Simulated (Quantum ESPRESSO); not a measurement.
# Bands by layer and vacuum level of monolayer T-MgBr2, part 2 of 4

Wanted: the bands by layer, the work function or ionisation potential, and valence spectra of monolayer T-MgBr2.

Quantum ESPRESSO 7.5; DFT, PBEsol, plane waves, ultrasoft GBRV pseudopotentials, scalar-relativistic.

So far, gap on the k-mesh (eV): step 2 (relaxation) 4.85.

## (3) Self-consistent run

The self-consistent run comes first.

scf.in reads:

```
&control
  calculation = 'scf'
  prefix = 'pes'
  outdir = './tmp'
  pseudo_dir = './pp'
  tprnfor = .true.
/
&system
  ibrav = 0
  nat = 3
  ntyp = 2
  ecutwfc = 40.0
  ecutrho = 200.0
  occupations = 'smearing'
  nbnd = 20
  smearing = 'fd'
  degauss = 0.00147
/
&electrons
  conv_thr = 1.8e-08
  mixing_beta = 0.3
  electron_maxstep = 120
  mixing_mode = 'local-TF'
/
ATOMIC_SPECIES
Br 79.9040 br_pbesol_v1.4.uspp.F.UPF
Mg 24.3050 mg_pbesol_v1.4.uspp.F.UPF
CELL_PARAMETERS angstrom
 3.810000230 0.000000000 0.000000000
 -1.905000110 3.299555450 0.000000000
 0.000000000 0.000000000 18.130000380
ATOMIC_POSITIONS crystal
Br 0.333333330 0.666666670 0.582741310
Mg 0.000000000 0.000000000 0.500000000
Br 0.666666670 0.333333330 0.417258690
K_POINTS automatic
12 12 1 0 0 0
```

On the command line:

```sh
OMP_NUM_THREADS=1 mpirun -n 4 pw.x -nk 4 -in scf.in > scf.out
```

The log of the run:

```text
[banner, memory and clock lines left out]
Program PWSCF v.7.5 starts

          URL

     Message from routine setup:
     using ibrav=0 with symmetry is DISCOURAGED, use correct ibrav instead

     G-vector sticks info

     bravais-lattice index     =            0
     lattice parameter (alat)  =       7.1999  a.u.
     unit-cell volume          =    1538.0656 (a.u.)^3
     number of atoms/cell      =            3
     number of atomic types    =            2
     number of electrons       =        24.00
     number of Kohn-Sham states=           20
     kinetic-energy cutoff     =      40.0000  Ry
     charge density cutoff     =     200.0000  Ry
     scf convergence threshold =      1.8E-08
     mixing beta               =       0.3000
     number of iterations used =            8  local-TF  mixing
     Exchange-correlation= SLA  PW   PSX  PSC
                           (   1   4  10   8   0   0   0)

     celldm(1)=   7.199857  celldm(2)=   0.000000  celldm(3)=   0.000000
     celldm(4)=   0.000000  celldm(5)=   0.000000  celldm(6)=   0.000000

     crystal axes: (cart. coord. in units of alat)
               a(1) = (   1.000000   0.000000   0.000000 )
               a(2) = (  -0.500000   0.866025   0.000000 )
               a(3) = (   0.000000   0.000000   4.758530 )

     reciprocal axes: (cart. coord. in units 2 pi/alat)
               b(1) = (  1.000000  0.577351 -0.000000 )
               b(2) = (  0.000000  1.154701  0.000000 )
               b(3) = (  0.000000 -0.000000  0.210149 )

     PseudoPot. # 1 for Br read from file:
     ./pp/br_pbesol_v1.4.uspp.F.UPF
     Pseudo is Ultrasoft + core correction, Zval =  7.0
     Generated by new atomic code, or converted to UPF format
     Using radial grid of  879 points,  6 beta functions with:
                l(1) =   0
                l(2) =   0
                l(3) =   1
                l(4) =   1
                l(5) =   2
                l(6) =   2
     Q(r) pseudized with  8 coefficients,  rinner =    1.200   1.200   1.200
                                                       1.200   1.200

     PseudoPot. # 2 for Mg read from file:
     ./pp/mg_pbesol_v1.4.uspp.F.UPF
     Pseudo is Ultrasoft, Zval = 10.0
     Generated by new atomic code, or converted to UPF format
     Using radial grid of  821 points,  7 beta functions with:
                l(1) =   0
                l(2) =   0
                l(3) =   0
                l(4) =   1
                l(5) =   1
                l(6) =   2
                l(7) =   2
     Q(r) pseudized with  8 coefficients,  rinner =    1.200   1.200   1.200
                                                       1.200   1.200

     atomic species   valence    mass     pseudopotential
     Br                7.00    79.90400     Br( 1.00)
     Mg               10.00    24.30500     Mg( 1.00)

     12 Sym. Ops., with inversion, found

   Cartesian axes

     site n.     atom                  positions (alat units)
         1        Br     tau(   1) = (  -0.0000000   0.5773500   2.7729920  )
         2        Mg     tau(   2) = (   0.0000000   0.0000000   2.3792650  )
         3        Br     tau(   3) = (   0.5000000   0.2886750   1.9855380  )

     number of k points=    19  Fermi-Dirac smearing, width (Ry)=  0.0015
                       cart. coord. in units 2pi/alat
        k(    1) = (   0.0000000   0.0000000   0.0000000), wk =   0.0138889
        k(    2) = (   0.0000000   0.0962251   0.0000000), wk =   0.0833333
        k(    3) = (   0.0000000   0.1924502   0.0000000), wk =   0.0833333
        k(    4) = (   0.0000000   0.2886753   0.0000000), wk =   0.0833333
        k(    5) = (   0.0000000   0.3849004   0.0000000), wk =   0.0833333
        k(    6) = (   0.0000000   0.4811254   0.0000000), wk =   0.0833333
        k(    7) = (   0.0000000  -0.5773505   0.0000000), wk =   0.0416667
        k(    8) = (   0.0833333   0.1443376   0.0000000), wk =   0.0833333
        k(    9) = (   0.0833333   0.2405627   0.0000000), wk =   0.1666667
        k(   10) = (   0.0833333   0.3367878   0.0000000), wk =   0.1666667
        k(   11) = (   0.0833333   0.4330129   0.0000000), wk =   0.1666667
        k(   12) = (   0.0833333   0.5292380   0.0000000), wk =   0.1666667
        k(   13) = (   0.1666667   0.2886753   0.0000000), wk =   0.0833333
        k(   14) = (   0.1666667   0.3849004   0.0000000), wk =   0.1666667
        k(   15) = (   0.1666667   0.4811254   0.0000000), wk =   0.1666667
        k(   16) = (   0.1666667   0.5773505   0.0000000), wk =   0.0833333
        k(   17) = (   0.2500000   0.4330129   0.0000000), wk =   0.0833333
        k(   18) = (   0.2500000   0.5292380   0.0000000), wk =   0.1666667
        k(   19) = (   0.3333333   0.5773505   0.0000000), wk =   0.0277778

     Dense  grid:    73403 G-vectors     FFT dimensions: (  36,  36, 160)

     Smooth grid:    52667 G-vectors     FFT dimensions: (  30,  30, 144)

     Initial potential from superposition of free atoms

     starting charge      23.6997, renormalised to      24.0000

     negative rho (up, down):  4.353E-04 0.000E+00
     Starting wfcs are   13 randomized atomic wfcs +    7 random wfcs

     per-process dynamical memory:    62.2 Mb

     Self-consistent Calculation

     iteration #  1     ecut=    40.00 Ry     beta= 0.30
     Davidson diagonalization with overlap
     ethr =  1.00E-02,  avg # of iterations =  8.2

     Threshold (ethr) on eigenvalues was too large:
     Diagonalizing with lowered threshold

     Davidson diagonalization with overlap
     ethr =  3.05E-04,  avg # of iterations =  8.6

     negative rho (up, down):  2.856E-04 0.000E+00

     total energy              =    -206.49553989 Ry
     estimated scf accuracy    <       0.07191152 Ry

     iteration #  2     ecut=    40.00 Ry     beta= 0.30
     Davidson diagonalization with overlap
     ethr =  3.00E-04,  avg # of iterations =  1.3

     negative rho (up, down):  8.949E-05 0.000E+00

     total energy              =    -206.46497221 Ry
     estimated scf accuracy    <       0.04898730 Ry

     iteration #  3     ecut=    40.00 Ry     beta= 0.30
     Davidson diagonalization with overlap
     ethr =  2.04E-04,  avg # of iterations =  2.0

     negative rho (up, down):  8.391E-06 0.000E+00

     total energy              =    -206.47175209 Ry
     estimated scf accuracy    <       0.00337408 Ry

     iteration #  4     ecut=    40.00 Ry     beta= 0.30
     Davidson diagonalization with overlap
     ethr =  1.41E-05,  avg # of iterations = 13.0

     negative rho (up, down):  3.217E-06 0.000E+00

     total energy              =    -206.47239366 Ry
     estimated scf accuracy    <       0.00083487 Ry

     iteration #  5     ecut=    40.00 Ry     beta= 0.30
     Davidson diagonalization with overlap
     ethr =  3.48E-06,  avg # of iterations =  6.8

     negative rho (up, down):  1.595E-05 0.000E+00

     total energy              =    -206.47250983 Ry
     estimated scf accuracy    <       0.00014492 Ry

     iteration #  6     ecut=    40.00 Ry     beta= 0.30
     Davidson diagonalization with overlap
     ethr =  6.04E-07,  avg # of iterations =  4.5

     negative rho (up, down):  1.662E-04 0.000E+00

     total energy              =    -206.47250827 Ry
     estimated scf accuracy    <       0.00005750 Ry

     iteration #  7     ecut=    40.00 Ry     beta= 0.30
     Davidson diagonalization with overlap
     ethr =  2.40E-07,  avg # of iterations =  5.4

     negative rho (up, down):  2.125E-04 0.000E+00

     total energy              =    -206.47252393 Ry
     estimated scf accuracy    <       0.00000382 Ry

     iteration #  8     ecut=    40.00 Ry     beta= 0.30
     Davidson diagonalization with overlap
     ethr =  1.59E-08,  avg # of iterations =  5.1

     negative rho (up, down):  2.155E-04 0.000E+00

     total energy              =    -206.47252755 Ry
     estimated scf accuracy    <       0.00000095 Ry

     iteration #  9     ecut=    40.00 Ry     beta= 0.30
     Davidson diagonalization with overlap
     ethr =  3.95E-09,  avg # of iterations =  2.7

     negative rho (up, down):  1.414E-04 0.000E+00

     total energy              =    -206.47252728 Ry
     estimated scf accuracy    <       0.00000055 Ry

     iteration # 10     ecut=    40.00 Ry     beta= 0.30
     Davidson diagonalization with overlap
     ethr =  2.30E-09,  avg # of iterations =  2.0

     negative rho (up, down):  1.210E-04 0.000E+00

     total energy              =    -206.47252728 Ry
     estimated scf accuracy    <       0.00000008 Ry

     iteration # 11     ecut=    40.00 Ry     beta= 0.30
     Davidson diagonalization with overlap
     ethr =  3.20E-10,  avg # of iterations =  5.0

     negative rho (up, down):  9.598E-05 0.000E+00

     total energy              =    -206.47252726 Ry
     estimated scf accuracy    <       0.00000003 Ry

     iteration # 12     ecut=    40.00 Ry     beta= 0.30
     Davidson diagonalization with overlap
     ethr =  1.30E-10,  avg # of iterations =  3.3

     negative rho (up, down):  7.942E-05 0.000E+00

     End of self-consistent calculation

          k = 0.0000 0.0000 0.0000 (  6603 PWs)   bands (ev):

   -77.7108 -44.6683 -44.6668 -44.6668 -17.6210 -17.0805  -6.8785  -4.4641
    -4.2709  -4.2709  -3.9346  -3.9346   0.9113   2.0222   3.1245   3.2182
     4.1652   5.0190   5.0190   5.2455

          k = 0.0000 0.0962 0.0000 (  6605 PWs)   bands (ev):

   -77.7108 -44.6682 -44.6670 -44.6668 -17.5871 -17.0617  -6.8460  -4.6715
    -4.3424  -4.3176  -4.1618  -3.9567   1.1971   2.3183   3.2099   3.2862
     4.1568   4.8572   5.1597   5.2102

          k = 0.0000 0.1925 0.0000 (  6581 PWs)   bands (ev):

   -77.7108 -44.6681 -44.6676 -44.6670 -17.4909 -17.0107  -6.7715  -5.2580
    -4.6873  -4.5155  -4.3104  -4.0302   1.8064   2.8445   3.4040   3.5108
     4.0951   4.8084   5.1183   5.4889

          k = 0.0000 0.2887 0.0000 (  6539 PWs)   bands (ev):

   -77.7107 -44.6685 -44.6680 -44.6672 -17.3497 -16.9432  -6.7503  -5.9231
    -5.1500  -4.7199  -4.3310  -4.1430   2.2006   2.7901   3.6025   3.9632
     4.4623   4.8172   5.4002   5.7420

          k = 0.0000 0.3849 0.0000 (  6570 PWs)   bands (ev):

   -77.7107 -44.6693 -44.6679 -44.6674 -17.1917 -16.8826  -6.9495  -6.4181
    -5.3334  -4.9011  -4.3898  -4.2595   1.9423   2.7977   3.6407   4.3758
     4.7322   5.3429   5.6067   5.7799

          k = 0.0000 0.4811 0.0000 (  6564 PWs)   bands (ev):

   -77.7107 -44.6699 -44.6678 -44.6676 -17.0554 -16.8520  -7.2483  -6.7006
    -5.2566  -5.0231  -4.4909  -4.3444   1.6305   2.7876   3.4262   4.6726
     5.2687   5.7321   5.9162   6.2217

          k = 0.0000-0.5774 0.0000 (  6588 PWs)   bands (ev):

   -77.7107 -44.6702 -44.6677 -44.6676 -16.9944 -16.8503  -7.3728  -6.7999
    -5.1754  -5.0658  -4.5572  -4.3753   1.5135   2.7903   3.3014   4.6921
     5.7059   6.0893   6.2423   6.5609

          k = 0.0833 0.1443 0.0000 (  6593 PWs)   bands (ev):

   -77.7108 -44.6682 -44.6674 -44.6670 -17.5220 -17.0267  -6.7917  -5.0380
    -4.6918  -4.3169  -4.3067  -4.0557   1.6492   2.7949   3.3413   3.4214
     4.0417   4.8545   5.0038   5.5117

          k = 0.0833 0.2406 0.0000 (  6562 PWs)   bands (ev):

[...]
4.1649   4.7972   5.1367   5.5814

          k = 0.0833 0.3368 0.0000 (  6554 PWs)   bands (ev):

[...]
4.6222   5.0351   5.4559   5.5475

          k = 0.0833 0.4330 0.0000 (  6572 PWs)   bands (ev):

[...]
5.0142   5.4938   5.7771   5.8948

          k = 0.0833 0.5292 0.0000 (  6574 PWs)   bands (ev):

[...]
5.3407   5.8102   6.3936   6.6950

          k = 0.1667 0.2887 0.0000 (  6559 PWs)   bands (ev):

[...]
4.4502   4.9064   5.1507   5.5633

          k = 0.1667 0.3849 0.0000 (  6564 PWs)   bands (ev):

[...]
4.9963   5.2707   5.4991   5.6896

          k = 0.1667 0.4811 0.0000 (  6581 PWs)   bands (ev):

[...]
5.3178   5.5666   6.1781   6.3574

          k = 0.1667 0.5774 0.0000 (  6588 PWs)   bands (ev):

   -77.7107 -44.6699 -44.6681 -44.6677 -16.9509 -16.8413  -7.2029  -6.6427
    -5.7130  -5.2957  -4.6761  -4.4876   2.1513   3.5964   3.8730   4.8193
     5.0588   6.3179   6.4100   6.7819

          k = 0.2500 0.4330 0.0000 (  6559 PWs)   bands (ev):

   -77.7107 -44.6695 -44.6682 -44.6677 -17.0122 -16.8352  -6.9937  -6.4550
    -5.9306  -5.2492  -4.8557  -4.3783   2.5277   3.7591   4.2236   4.9977
     5.3330   5.6339   5.7276   6.1097

          k = 0.2500 0.5292 0.0000 (  6577 PWs)   bands (ev):

   -77.7107 -44.6695 -44.6686 -44.6677 -16.9235 -16.8380  -7.0195  -6.4788
    -6.1282  -5.5262  -4.7326  -4.4867   2.4544   3.9882   4.2287   5.0528
     5.6247   6.0095   6.3038   6.6239

          k = 0.3333 0.5774 0.0000 (  6567 PWs)   bands (ev):

   -77.7107 -44.6691 -44.6691 -44.6676 -16.8650 -16.8650  -6.9040  -6.3764
    -6.3764  -5.7367  -4.6058  -4.6058   2.5088   4.1748   4.1748   5.6120
     6.0765   6.0766   6.1793   6.5601

     the Fermi energy is    -0.9768 ev

!    total energy              =    -206.47252725 Ry
     estimated scf accuracy    <          3.1E-09 Ry
     smearing contrib. (-TS)   =       0.00000000 Ry
     internal energy E=F+TS    =    -206.47252725 Ry

     The total energy is F=E-TS. E is the sum of the following terms:
     one-electron contribution =    -640.22613397 Ry
     hartree contribution      =     318.26410319 Ry
     xc contribution           =     -56.07132842 Ry
     ewald contribution        =     171.56083194 Ry

     convergence has been achieved in  12 iterations

     negative rho (up, down):  7.942E-05 0.000E+00

     Forces acting on atoms (cartesian axes, Ry/au):

     atom    1 type  1   force =     0.00000000    0.00000000    0.00146985
     atom    2 type  2   force =     0.00000000    0.00000000    0.00000000
     atom    3 type  1   force =     0.00000000    0.00000000   -0.00146985

     Total force =     0.002079     Total SCF correction =     0.000076

     XML data file, charge density, pseudopotentials, collected wavefunctions

                                        0.00s GPU  (     394 calls)
```

Run time: 35 s. Hardware: 4 MPI ranks of Intel Xeon at 2.70GHz, shared host; 2.3 min of CPU time.

This step gave:

* free energy: -2809.2018 eV
* Fermi energy: -0.9768 eV

## (4) Planar potential and vacuum level

pp.x writes the bare plus Hartree potential and average.x takes its planar mean, whose flat part in the vacuum is the vacuum level.

pp.in reads:

```
&inputpp
  prefix = 'pes'
  outdir = './tmp'
  filplot = 'v.dat'
  plot_num = 11
/
```

average.in reads:

```
1
v.dat
1.0
400
3
3.779
```

On the command line:

```sh
OMP_NUM_THREADS=1 pp.x -in pp.in > pp.out
OMP_NUM_THREADS=1 average.x < average.in > average.out
```

The log of the run:

```text
[banner, memory and clock lines left out]
Program POST-PROC v.7.5 starts

          URL

     ./tmp/pes.save/

     IMPORTANT: XC functional enforced from input :
     Exchange-correlation= PBESOL
                           (   1   4  10   8   0   0   0)
     Any further DFT definition will be discarded
     Please, verify this is what you really want

     G-vector sticks info

     negative rho (up, down):  7.942E-05 0.000E+00

     Calling punch_plot, plot_num =  11
     Writing data to file  v.dat
     Message from routine chdens:
     namelist plot not found or invalid, exiting
```

Run time: 4.3 s. Hardware: 1 MPI rank.

This step gave:

```
ionisation potential, upper face                                    : 7.346 eV
upper vacuum level less the lowest empty level (Kohn–Sham affinity) : 2.500 eV
ionisation potential, lower face                                    : 7.346 eV
```

From the valence-band maximum. Table of planar mean, electrostatic potential by z:

```
z (Å)  planar mean, electrostatic potential (eV)
  0.0                                       7.35
  0.5                                       7.35
  1.0                                       7.35
  1.5                                       7.35
  2.0                                       7.35
  2.5                                       7.35
  3.0                                       7.35
  3.5                                       7.35
  4.0                                       7.35
  4.5                                       7.34
  5.0                                       7.33
  5.5                                       7.29
  6.0                                       7.05
  6.5                                       5.85
  7.0                                       1.51
  7.5                                       9.00
  8.0                                      0.528
  8.5                                     -0.843
  9.0                                      -4.69
  9.5                                      -1.74
 10.0                                      -1.22
 10.5                                       8.74
 11.0                                       2.48
 11.5                                       5.07
 12.0                                       6.90
 12.5                                       7.26
 13.0                                       7.33
 13.5                                       7.34
 14.0                                       7.34
 14.5                                       7.34
 15.0                                       7.35
 15.5                                       7.35
 16.0                                       7.35
 16.5                                       7.35
 17.0                                       7.35
 17.5                                       7.35
 18.0                                       7.35
```

(Continued in part 3 of 4.)

[Logs are printed without paths, hosts, clocks, repeated set-up lines and the standing remarks that a program may print on its own settings, such as how far it seeks lower states.]

[Hosts, paths, dates, database ids (printed as entryN), source tags and the programs' standing remarks are cut or masked in the printed files.]

[Maps of the electrostatic potential energy from the unnamed code leave out the sawtooth potential of an applied field or a dipole correction, so their vacuum need not be flat; work functions include it.]
